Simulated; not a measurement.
# Mg_Ca in CaO (Fm-3m), charge −1

How does the lattice of CaO (Fm-3m) respond to Mg_Ca at charge −1, and which states lie at the filling edge? The model is a cell of 54 host atoms with 1 Ca taken out and 1 Mg put in.

Calculated with an electronic-structure code; plane-wave PAW DFT, r2SCAN; relaxation and single points of a defect supercell at fixed charge in a uniform background.

### 1. Starting point

The cell holds 54 atoms: 26 Ca, 27 O and 1 Mg. Cell: a = 10.173 Å, b = 10.173 Å, c = 10.173 Å, α = 60.0°, β = 60.0°, γ = 60.0°. It derives from CaO (space group Fm-3m). Nearest the centre at fractional (0.667, 0.667, 0.333): Mg51 at 0.00 Å, O28 at 2.40 Å, O44 at 2.40 Å, O32 at 2.40 Å, O34 at 2.40 Å, O46 at 2.40 Å, O50 at 2.40 Å, Ca21 at 3.39 Å. The cell carries charge −1.

Structure file:

```xyz
54
Lattice="0.0000 7.1931 7.1931 7.1931 0.0000 7.1931 7.1931 7.1931 0.0000" Properties=species:S:1:pos:R:3 pbc="T T T"
Ca    0.0000    0.0000    0.0000
O     2.3977    2.3977    2.3977
Ca    2.3977    2.3977    0.0000
O     4.7954    4.7954    2.3977
Ca    4.7954    4.7954    0.0000
O     7.1931    7.1931    2.3977
Ca    2.3977    0.0000    2.3977
O     4.7954    2.3977    4.7954
Ca    4.7954    2.3977    2.3977
O     7.1931    4.7954    4.7954
Ca    7.1931    4.7954    2.3977
O     9.5908    7.1931    4.7954
Ca    4.7954    0.0000    4.7954
O     7.1931    2.3977    7.1931
Ca    7.1931    2.3977    4.7954
O     9.5908    4.7954    7.1931
Ca    9.5908    4.7954    4.7954
O    11.9885    7.1931    7.1931
Ca    0.0000    2.3977    2.3977
O     2.3977    4.7954    4.7954
Ca    2.3977    4.7954    2.3977
O     4.7954    7.1931    4.7954
Ca    4.7954    7.1931    2.3977
O     7.1931    9.5908    4.7954
Ca    2.3977    2.3977    4.7954
O     4.7954    4.7954    7.1931
Ca    4.7954    4.7954    4.7954
O     7.1931    7.1931    7.1931
Ca    7.1931    7.1931    4.7954
O     9.5908    9.5908    7.1931
Ca    4.7954    2.3977    7.1931
O     7.1931    4.7954    9.5908
Ca    7.1931    4.7954    7.1931
O     9.5908    7.1931    9.5908
Ca    9.5908    7.1931    7.1931
O    11.9885    9.5908    9.5908
Ca    0.0000    4.7954    4.7954
O     2.3977    7.1931    7.1931
Ca    2.3977    7.1931    4.7954
O     4.7954    9.5908    7.1931
Ca    4.7954    9.5908    4.7954
O     7.1931   11.9885    7.1931
Ca    2.3977    4.7954    7.1931
O     4.7954    7.1931    9.5908
Ca    4.7954    7.1931    7.1931
O     7.1931    9.5908    9.5908
Ca    7.1931    9.5908    7.1931
O     9.5908   11.9885    9.5908
Ca    4.7954    4.7954    9.5908
O     7.1931    7.1931   11.9885
Mg    7.1931    7.1931    9.5908
O     9.5908    9.5908   11.9885
Ca    9.5908    9.5908    9.5908
O    11.9885   11.9885   11.9885
```

The host's dielectric constants go in as inputs: 3.85 for the electrons alone, 16.67 with the ions, computed on the host (DFPT, PBEsol, on the r2SCAN cell), and a cell off the functional's own equilibrium shifts the ionic part.

The cell's shortest repeat is 10.2 Å.

The run is spin-polarised, with the moment locked to 1 μB.

### 2. Relaxing the atoms, r2SCAN

Random displacements of about 0.05 Å break the site symmetry at the start, so that the relaxation can reach a distorted minimum if there is one. Forces are taken at one point at (¼, ¼, ¼). The cell holds 1 electron more than the neutral one, with a uniform background that keeps it neutral on the whole. The electron count is odd, so at least one spin is unpaired; this run locks the moment at 1 μB.

The input, qm1_M1.relax/input.yaml:

```yaml
crystal:
  lattice:
    - [0.0, 2.39769239, 2.39769239]
    - [2.39769239, 0.0, 2.39769239]
    - [2.39769239, 2.39769239, 0.0]
  atoms:
    - { symbol: Ca, position: [0.0, 0.0, 0.0] }
    - { symbol: O, position: [0.5, 0.5, 0.5] }
  supercell: [3, 3, 3]
  defects: [{ substitution: { at: 50, symbol: Mg } }]
total_charge: -1
basis:
  ecutwfc: 500
  xc_grid: 2
hamiltonian:
  xc: r2scan
  pseudopotentials: { kind: paw, paw: { folder: soft_1 } }
kpoints:
  mp_grid: { grid: [1, 1, 1], shift: [0.25, 0.25, 0.25] }
magnetization:
  spin_polarized: true
  initial_magnetization: 1
  spin_locking: { lock_magnetization: hard }
scf:
  occupations: { method: fixed }
  max_iter: 60
output:
  forces: true
  charged_corrections: { epsilon: 3.85, static_epsilon: 16.67 }
relax:
  f_tol: 0.02
  max_steps: 80
  random_displacement: { amplitude: 0.05, seed: 6555 }
checkpoint:
  write: "../qm1_M1.relax.run"
  compress: false
  write_wavefunctions: true
  write_every: 100000
```

Launch:

```console
$ dft run input.yaml --threads 4 --pin off --max-ram 7536MiB --backend cpu --events-out ev --progress --plain --runs-dir out
```

Numbers of over 12 decimals in the logs are rounded to 6 here.

The program printed:

```text
[... repeated set-up lines and file paths are left out, and long positions are rounded to six places ...]
Warning: This run holds its total moment fixed (magnetization.spin_locking.lock_magnetization: hard) and mixes its density by anderson or broyden (scf.mixing.algorithm, typed or taken by auto). [...]
Engine: dft, aarch64-unknown-linux-gnu
Pseudopotentials: kind: paw
Pseudopotential: Ca, paw, valence charge 10, recommended cutoff 500 eV (meta_gga), soft_1/Ca.paw
Pseudopotential: O, paw, valence charge 6, recommended cutoff 500 eV (meta_gga), soft_1/O.paw
Pseudopotential: Mg, paw, valence charge 10, recommended cutoff 500 eV (meta_gga), soft_1/Mg.paw
Functional definition: r2SCAN
  parameter k0 = 0.174
  parameter k1 = 0.065
  parameter a1 = 4.9479
  exchange = r2scan_x(k0 = k0, k1 = k1, a1 = a1)
  correlation = r2scan_c
Crystal: 54 atoms, lattice volume = 744.345 Å³
Basis set: ecut = 500 eV, 18883 PW (Γ), exchange–correlation on 150×150×150 points (8 copies of the dense FFT grid, shifted against one another)
Bands: 271, of which v1, the nominal top of the filled ones, is band 217 counted from 1 (216 counted from 0)
Symmetry: 1 space group operations
k-points: 1
Non-local potential: Ca, projectors of the file, l = 0: 3, l = 1: 2, l = 2: 2
Non-local potential: O, projectors of the file, l = 0: 2, l = 1: 2, l = 2: 1
Non-local potential: Mg, projectors of the file, l = 0: 3, l = 1: 2, l = 2: 1
PAW form: soft (Blöchl's): semilocal exchange-correlation on the pseudo side does not see the compensation charge
PAW frozen core: Ca, regenerated for the run's functional (the file was generated under x = pbe(κ = 0.804, μ = 0.219515), c = pbe(β = 0.066725))
PAW frozen core: O, regenerated for the run's functional (the file was generated under x = pbe(κ = 0.804, μ = 0.219515), c = pbe(β = 0.066725))
PAW frozen core: Mg, regenerated for the run's functional (the file was generated under x = pbe(κ = 0.804, μ = 0.219515), c = pbe(β = 0.066725))
PAW one-centre angular grid: Ca, 302 points (default); XC on 160 Gauss nodes
PAW one-centre angular grid: O, 302 points (default); XC on 160 Gauss nodes
PAW one-centre angular grid: Mg, 302 points (default); XC on 224 Gauss nodes
Initial density: superposition of atomic densities (chi_scale 0.1, normalization cell, long waves kept (reshape's long-wave potential 0.10 eV rms))
Starting moments: Σ|m| = 1 μB on 54 of 54 sites
Initial wavefunctions: pseudopotential atomic-orbital guess
Functional: x = r2scan, c = r2scan; τ floored in thin density (d = 2e-4 eV/Å³)
SCF iter   1: F=—  HF=-64735.979069 eV  |F-HF|=—  |Δ(HF+E_count)|=         —  Δρ=4.53e-2 (↑4.53e-2 ↓4.46e-2)  dr2=5.50e1  dr2_τ=3.08e-1  dr2_m=1.05e-2  M=1.000 μB ∫|m|=1.018 μB  β_m=1.20  ethr=3.10e-3  ⟨swp⟩=5.0  Hψ=1673  notcnv=0  defer=108
preconditioner: auto → Resta (q_TF=auto, 2.493 Å⁻¹)  ε∞=3.1  [insulator: Δε(μ)=0.372 eV  Ē_g=18.155 eV  n_scr=180 (ndim 8)  ℏωp=26.3 eV  f_vac=0.000  ε∞_Penn≈3.1]
spin=Collinear: Resta preconditioning applied to the charge; magnetization (m = ρ↑ − ρ↓) channel mixes plain (no charge-response kernel on spin).
SCF iter   2: F=—  HF=-64729.879990 eV  |F-HF|=—  |Δ(HF+E_count)|=    6.10e0  Δρ=1.87e-2 (↑1.87e-2 ↓1.86e-2)  dr2=1.16e1  dr2_τ=2.21e-1  dr2_m=1.73e-3  M=1.000 μB ∫|m|=1.048 μB  β_m=1.20  ethr=3.10e-3  ⟨swp⟩=9.0  Hψ=2395  notcnv=0  defer=103  κ⁻¹=1.0e0(r=1)
SCF iter   3: F=—  HF=-64729.543058 eV  |F-HF|=—  |Δ(HF+E_count)|=   3.37e-1  Δρ=1.16e-2 (↑1.16e-2 ↓1.16e-2)  dr2=4.84e0  dr2_τ=4.76e-2  dr2_m=5.12e-4  M=1.000 μB ∫|m|=1.082 μB  β_m=1.20  ethr=2.68e-3  ⟨swp⟩=3.0  Hψ=926  notcnv=0  defer=103  κ⁻¹=3.6e-2(r=2)
SCF iter   4: F=—  HF=-64730.719584 eV  |F-HF|=—  |Δ(HF+E_count)|=    1.18e0  Δρ=4.55e-3 (↑4.52e-3 ↓4.55e-3)  dr2=5.62e-1  dr2_τ=8.18e-3  dr2_m=5.61e-4  M=1.000 μB ∫|m|=1.125 μB  β_m=1.20  ethr=1.12e-3  ⟨swp⟩=2.0  Hψ=872  notcnv=0  defer=104  κ⁻¹=7.0e-3(r=3)
SCF iter   5: F=—  HF=-64730.865415 eV  |F-HF|=—  |Δ(HF+E_count)|=   1.46e-1  Δρ=2.72e-3 (↑2.72e-3 ↓2.71e-3)  dr2=1.31e-1  dr2_τ=3.20e-3  dr2_m=6.88e-5  M=1.000 μB ∫|m|=1.131 μB  β_m=1.20  ethr=1.30e-4  ⟨swp⟩=5.0  Hψ=689  notcnv=0  defer=105  κ⁻¹=8.2e-4(r=4)
SCF iter   6: F=—  HF=-64730.898424 eV  |F-HF|=—  |Δ(HF+E_count)|=   3.30e-2  Δρ=6.11e-4 (↑6.11e-4 ↓6.09e-4)  dr2=6.98e-3  dr2_τ=1.69e-4  dr2_m=1.58e-4  M=1.000 μB ∫|m|=1.130 μB  β_m=1.20  ethr=3.03e-5  ⟨swp⟩=4.5  Hψ=957  notcnv=0  defer=105  κ⁻¹=1.3e-4(r=5)
SCF iter   7: F=—  HF=-64730.902704 eV  |F-HF|=—  |Δ(HF+E_count)|=   4.28e-3  Δρ=2.83e-4 (↑2.80e-4 ↓2.83e-4)  dr2=1.17e-3  dr2_τ=5.33e-5  dr2_m=1.48e-5  M=1.000 μB ∫|m|=1.129 μB  β_m=1.20  ethr=1.61e-6  ⟨swp⟩=3.0  Hψ=663  notcnv=0  defer=105  κ⁻¹=3.5e-5(r=6)
SCF iter   8: F=—  HF=-64730.903803 eV  |F-HF|=—  |Δ(HF+E_count)|=   1.10e-3  Δρ=1.77e-4 (↑1.75e-4 ↓1.77e-4)  dr2=3.92e-4  dr2_τ=2.08e-5  dr2_m=3.06e-6  M=1.000 μB ∫|m|=1.128 μB  β_m=1.20  ethr=2.71e-7  ⟨swp⟩=3.0  Hψ=609  notcnv=0  defer=105  κ⁻¹=5.9e-6(r=7)
SCF iter   9: F=—  HF=-64730.904315 eV  |F-HF|=—  |Δ(HF+E_count)|=   5.12e-4  Δρ=6.57e-5 (↑6.54e-5 ↓6.57e-5)  dr2=5.78e-5  dr2_τ=2.53e-6  dr2_m=7.30e-7  M=1.000 μB ∫|m|=1.126 μB  β_m=1.20  ethr=9.05e-8  ⟨swp⟩=3.5  Hψ=877  notcnv=0  defer=105  κ⁻¹=1.0e-6(r=8)
SCF iter  10: F=—  HF=-64730.904363 eV  |F-HF|=—  |Δ(HF+E_count)|=   4.81e-5  Δρ=2.67e-5 (↑2.55e-5 ↓2.67e-5)  dr2=1.41e-5  dr2_τ=2.60e-7  dr2_m=1.06e-7  M=1.000 μB ∫|m|=1.125 μB  β_m=1.20  ethr=1.34e-8  ⟨swp⟩=2.5  Hψ=904  notcnv=0  defer=105  κ⁻¹=1.3e-6(r=8)
SCF iter  11: F=—  HF=-64730.904368 eV  |F-HF|=—  |Δ(HF+E_count)|=   4.78e-6  Δρ=9.52e-6 (↑7.81e-6 ↓9.52e-6)  dr2=1.55e-6  dr2_τ=2.47e-8  dr2_m=6.03e-8  M=1.000 μB ∫|m|=1.125 μB  β_m=1.20  ethr=2.31e-9  ⟨swp⟩=6.0  Hψ=1362  notcnv=0  κ⁻¹=4.9e-7(r=8)
SCF iter  12: F=-64730.904369 eV  HF=-64730.904369 eV  |F-HF|=2.09e-7  |Δ(HF+E_count)|=   9.23e-7  Δρ=3.70e-6 (↑3.37e-6 ↓3.70e-6)  dr2=2.51e-7  dr2_τ=6.40e-9  dr2_m=1.20e-8  M=1.000 μB ∫|m|=1.125 μB  ethr=3.57e-10  ⟨swp⟩=4.0  Hψ=987  notcnv=0
SCF 1 converged in 12 iterations: F = -64730.904369 eV  dr2 = 2.51e-7
  greatest PAW one-centre occupation: 1.000 electrons in one spin orbital (limit 2), on the Mg atom at site 50 (counted from 0), in its partial waves of l = 0
relax step   1: F+E_penalty+E_count = -64730.90436926 eV  Δ(F+E_penalty+E_count) = +0.000e0 eV  max|allowed force component| = 1.024e0 eV/Å  Δτ_max = 0.0000 Å  (12 SCF iters, dr2 threshold 1.00e-5 eV, accepted)
[... the SCF cycles and remarks between the steps are left out from here to the last step ...]
[...]
SCF iter   2: F=—  HF=-64731.683961 eV  |F-HF|=—  |Δ(HF+E_count)|=   6.61e-4  Δρ=9.73e-5 (↑9.73e-5 ↓8.19e-5)  dr2=2.49e-4  dr2_τ=3.38e-6  dr2_m=1.76e-6  M=1.000 μB ∫|m|=1.127 μB  β_m=1.20  ethr=1.08e-7  ⟨swp⟩=2.0  Hψ=1009  notcnv=0  defer=105  κ⁻¹=1.0e0(r=1)
SCF iter   3: F=—  HF=-64731.683947 eV  |F-HF|=—  |Δ(HF+E_count)|=   1.41e-5  Δρ=6.24e-5 (↑6.24e-5 ↓5.84e-5)  dr2=1.20e-4  dr2_τ=1.15e-6  dr2_m=9.58e-8  M=1.000 μB ∫|m|=1.127 μB  β_m=1.20  ethr=5.75e-8  ⟨swp⟩=2.5  Hψ=821  notcnv=0  defer=94  κ⁻¹=2.9e-2(r=2)
SCF iter   4: F=—  HF=-64731.683930 eV  |F-HF|=—  |Δ(HF+E_count)|=   1.67e-5  Δρ=3.02e-5 (↑2.12e-5 ↓3.02e-5)  dr2=2.03e-5  dr2_τ=2.40e-7  dr2_m=2.66e-7  M=1.000 μB ∫|m|=1.127 μB  β_m=1.20  ethr=2.78e-8  ⟨swp⟩=2.0  Hψ=875  notcnv=0  defer=94  κ⁻¹=3.9e-3(r=3)
SCF iter   5: F=—  HF=-64731.685392 eV  |F-HF|=—  |Δ(HF+E_count)|=   1.46e-3  Δρ=8.70e-6 (↑8.59e-6 ↓8.70e-6)  dr2=1.95e-6  dr2_τ=3.44e-8  dr2_m=1.37e-8  M=1.000 μB ∫|m|=1.127 μB  β_m=1.20  ethr=4.69e-9  ⟨swp⟩=2.5  Hψ=900  notcnv=0  defer=94  κ⁻¹=4.5e-4(r=4)
SCF iter   6: F=—  HF=-64731.685392 eV  |F-HF|=—  |Δ(HF+E_count)|=   1.28e-7  Δρ=4.19e-6 (↑3.71e-6 ↓4.19e-6)  dr2=3.78e-7  dr2_τ=6.13e-9  dr2_m=1.17e-8  M=1.000 μB ∫|m|=1.127 μB  β_m=1.20  ethr=4.51e-10  ⟨swp⟩=2.0  Hψ=815  notcnv=0  defer=94  κ⁻¹=1.1e-4(r=5)
SCF iter   7: F=—  HF=-64731.685392 eV  |F-HF|=—  |Δ(HF+E_count)|=   1.55e-7  Δρ=2.16e-6 (↑2.16e-6 ↓2.02e-6)  dr2=7.03e-8  dr2_τ=1.68e-9  dr2_m=5.15e-9  M=1.000 μB ∫|m|=1.127 μB  β_m=1.20  ethr=2.31e-11  ⟨swp⟩=3.5  Hψ=1417  notcnv=0  κ⁻¹=5.0e-5(r=6)
SCF iter   8: F=-64731.685392 eV  HF=-64731.685392 eV  |F-HF|=7.01e-9  |Δ(HF+E_count)|=   5.76e-8  Δρ=1.17e-6 (↑1.17e-6 ↓1.16e-6)  dr2=1.97e-8  dr2_τ=6.38e-10  dr2_m=3.26e-10  M=1.000 μB ∫|m|=1.127 μB  ethr=1.62e-11  ⟨swp⟩=3.0  Hψ=1409  notcnv=0
SCF 7 converged in 8 iterations: F = -64731.685392 eV  dr2 = 1.97e-8
relax step   7: F+E_penalty+E_count = -64731.68539187 eV  Δ(F+E_penalty+E_count) = -1.857e-4 eV  max|allowed force component| = 1.073e-2 eV/Å  Δτ_max = 0.0044 Å  (8 SCF iters, accepted)
NSCF: frozen V_eff on 1 k-points
the band table was solved once a step of the walk had ended and its energy, with any forces and stress, was formed, with the checks that follow a solve (2470 applications of the Hamiltonian). They found nothing against the state; [...]
iter 1 solved again at ethr=4.55e-12 eV; its pass at ethr=3.10e-3 eV (dr2=1.97e-8 eV) is discarded
SCF iter   1: F=—  HF=-64731.685392 eV  |F-HF|=—  |Δ(HF+E_count)|=         —  Δρ=1.17e-6 (↑1.17e-6 ↓1.16e-6)  dr2=1.97e-8  dr2_τ=6.38e-10  dr2_m=3.28e-10  M=1.000 μB ∫|m|=1.127 μB  β_m=1.20  ethr=4.55e-12  ⟨swp⟩=1.0  Hψ=1505  notcnv=0
SCF iter   2: F=-64731.685392 eV  HF=-64731.685392 eV  |F-HF|=5.41e-9  |Δ(HF+E_count)|=   4.58e-9  Δρ=8.87e-7 (↑8.87e-7 ↓8.29e-7)  dr2=1.30e-8  dr2_τ=3.49e-10  dr2_m=6.85e-11  M=1.000 μB ∫|m|=1.127 μB  ethr=4.55e-12  ⟨swp⟩=2.0  Hψ=983  notcnv=0
SCF 8 converged in 2 iterations: F = -64731.685392 eV  dr2 = 1.30e-8
NSCF: frozen V_eff on 1 k-points
the band table was solved once a step of the walk had ended and its energy, with any forces and stress, was formed, with the checks that follow a solve (1730 applications of the Hamiltonian). They found nothing against the state; [...]
SCF converged after 2 iterations
Stability not checked: this state was not tested for a lower state beside it, because the mixer in use, unlike msr1, does not test its closes by its own steps (another_mixer; see scf.mixing.algorithm and scf.lower_state_search)
Magnetization: 1.0000 μB (217.0000 up, 216.0000 down)
Absolute magnetization: 1.1287 μB (∫|ρ↑−ρ↓|, with the PAW one-centre terms)
Spin contamination: 0.0004 ħ² per cell (⟨S²⟩ above its minimum at these occupations)
Per-site moments (μB) at R_I (Å): [(0.016410, 0.985445), (-0.00118481, 0.987475), (0.015592, 0.987487), [... 51 left out ...]
Free energy (F): -64731.685392 eV
Harris-Foulkes:  -64731.685392 eV  (|F-HF|=5.41e-9)
Internal energy: -64731.685392 eV  (E = F + TS)
E sigma→0 (E₀):  -64731.685392 eV
Fermi energy:    11.939724 (↑ 11.939724, ↓ 7.203415) eV
--- Per-component energies (eV) ---
  E_band       = -3302.323598
  E_kinetic    = 11348.753882
  E_local      = -25055.575344  (includes V_loc(G=0)·N_el)
  E_nonlocal   = 3922.073538
  E_hartree    = 8331.217181
  E_xc         = -5308.807645
  E_vxc        = -7561.567857  (∫ρ·V_xc dr)
  E_paw        = -27401.551115  (= ΣΔE_a)
  E_vpaw       = -3083.468514  (= ΣTr[D̂ρ^β])
  E_aug_tail   = 0.007174  (compensation charges beyond the density's cutoff)
  E_vtau       = 465.018989  (kinetic-family band-sum trace: ∫τ·v_τ [+ j·A + Jᵃ·Aᵃ] dr)
  E_ewald      = -30561.177139
  E_core_change = -6.625922  (= ΣΔE_core)
  E_smearing   = -0.000000  (= −TS)
  E_closure    = -0.000000  (closes the sum)
  E_deformation_potential = -19.062530  (in the stress; not in F)
  Σ components = -64731.685392   (vs F -64731.685392, Δ=0.00e0)
--- Forces (eV/Å), atoms counted from 1 ---
  atom   1  Ca    -0.00614397     0.00098475    -0.00264201
  atom   2  O      0.00477045    -0.00378861     0.00172536
  [... 25 atoms left out ...]
  atom  28  O      0.00577885    -0.00341406     0.00319626
  [... 3 atoms left out ...]
  atom  32  O     -0.00617908    -0.00083821    -0.00010281
  atom  33  Ca     0.00080417    -0.00028732     0.00254663
  atom  34  O      0.00129880     0.00266805     0.00257992
  atom  35  Ca     0.00396453    -0.00306947     0.00370851
  [... 8 atoms left out ...]
  atom  44  O      0.00112073     0.00256908     0.00085041
  atom  45  Ca     0.00303463     0.00013432    -0.00438721
  atom  46  O     -0.00503384    -0.00291038     0.00099997
  [... 3 atoms left out ...]
  atom  50  O      0.00555264    -0.00218126     0.00002371
  atom  51  Mg    -0.00047468    -0.00096090     0.00333862
  [... 3 atoms left out ...]
  max |Σ_I F_I| component: 6.73e-2 eV/Å
--- Charged-cell corrections in eV (Makov–Payne, q = -1.000 e, ε = 16.670) ---
  F (periodic)     = -64731.685392  (uncorrected; the corrections below are reported, never added to it)
  E_corr1          = +0.137647  (monopole, q²α_M/2εL)
  F Makov-Payne    = -64731.547745  (F + E_corr1; no measured alignment; for a localised charge, not one spread in a band: unchecked)
  no potential alignment in this run, which stands beside a crystal: run the host's input off dft write-host-input, and read the two finished runs by dft place-levels (neither reads a slab, a wire or a sheet, whose cell leaves a vacuum)
--- Band table (eV) ---
  k-point 0 ↑: bands = ["-68.7509", "-33.8521", "-33.8511", "-33.8510", [... 263 left out ...] "15.6886", "15.7048", "15.7141", "15.7305"]
  k-point 0 ↓: bands = ["-68.7509", "-33.8521", "-33.8510", "-33.8509", [... 263 left out ...] "15.7355", "15.7383", "15.7520", "15.7686"]
--- Relaxed structure (7 steps of the walk, 5 accepted, 0 SCFs on fresh bases) ---
  F+E_penalty+E_count = -64731.68539187 eV   max|allowed force component| = 1.073e-2 eV/Å
  atoms:
    - { symbol: Ca, position: [-0.000832, 0.000698, 8.830616071430918e-5] }
    - { symbol: O, position: [0.167687, 0.166856, 0.165349] }
    [... 25 atoms left out ...]
    - { symbol: O, position: [0.508217, 0.507149, 0.492159] }
    [... 3 atoms left out ...]
    - { symbol: O, position: [0.506914, 0.826504, 0.174222] }
    - { symbol: Ca, position: [0.335767, 0.666770, 0.333607] }
    - { symbol: O, position: [0.507600, 0.827104, 0.491536] }
    - { symbol: Ca, position: [0.336143, 0.667114, 0.663645] }
    [... 8 atoms left out ...]
    - { symbol: O, position: [0.826155, 0.508483, 0.172880] }
    - { symbol: Ca, position: [0.667639, 0.336079, 0.332427] }
    - { symbol: O, position: [0.825559, 0.507921, 0.492889] }
    [... 3 atoms left out ...]
    - { symbol: O, position: [0.826920, 0.825887, 0.173522] }
    - { symbol: Mg, position: [0.666769, 0.667206, 0.332953] }
    [... 3 atoms left out ...]
```

The job ended after 5.1 min (4 threads of Arm Neoverse V1, shared host; peak memory 3.2 GiB; 20 min of CPU time).

Step by step:

| step | energy less that of the first step (eV) | largest force component (eV/Å) |
| --- | --- | --- |
| 1 | 0.0000 | 1.0241 |
| 2 | 0.0376 | 1.1011 |
| 3 | -0.6634 | 0.3402 |
| 4 | -0.7793 | 0.0474 |
| 5 | -0.7786 | 0.0515 |
| 6 | -0.7808 | 0.0203 |
| 7 | -0.7810 | 0.0107 |

Relaxation steps 2, 5 were tried and not accepted.

The atoms that moved most (Å, from the sites as typed, ahead of the random displacement, the mean shift of all atoms taken out):

```csv
atom,dx,dy,dz,length
O34,-0.106,-0.004,0.004,0.106
O32,0.005,0.106,-0.005,0.106
O44,0.105,-0.005,0.004,0.105
O46,0.005,-0.105,-0.004,0.105
O50,-0.005,0.005,-0.105,0.105
O28,-0.005,0.005,0.105,0.105
Ca9,0.019,-0.019,0.000,0.027
Ca37,0.000,0.019,-0.018,0.026
```

The largest force component ends at 0.0107 eV/Å, within the tolerance of 0.02 eV/Å. The energy fell by 0.78 eV, counted from the randomly displaced start.

Neighbours of Mg51 at the end:

```
atom  distance (Å)
 O34         2.291
 O32         2.292
 O28         2.292
 O46         2.293
 O44         2.293
 O50         2.293
Ca35         3.364
 Ca9         3.365
Ca37         3.365
Ca33         3.366
Ca53         3.366
Ca39         3.367
Ca45         3.367
Ca49         3.367
Ca21         3.367
Ca15         3.367
```

(Continued in part 2 of 2.)

[Logs are printed without paths, hosts, clocks, repeated set-up lines and the standing remarks that a program may print on its own settings, such as how far it seeks lower states.]

[Hosts, paths, dates, database ids (printed as entryN), source tags and the programs' standing remarks are cut or masked in the printed files.]

[A defect's name tells the site on which it was built; relaxed atoms can leave that site.]

[For some hosts the program warned that the k-mesh of the response run may be too coarse for force constants and the static dielectric constant; such warnings are not shown here.]
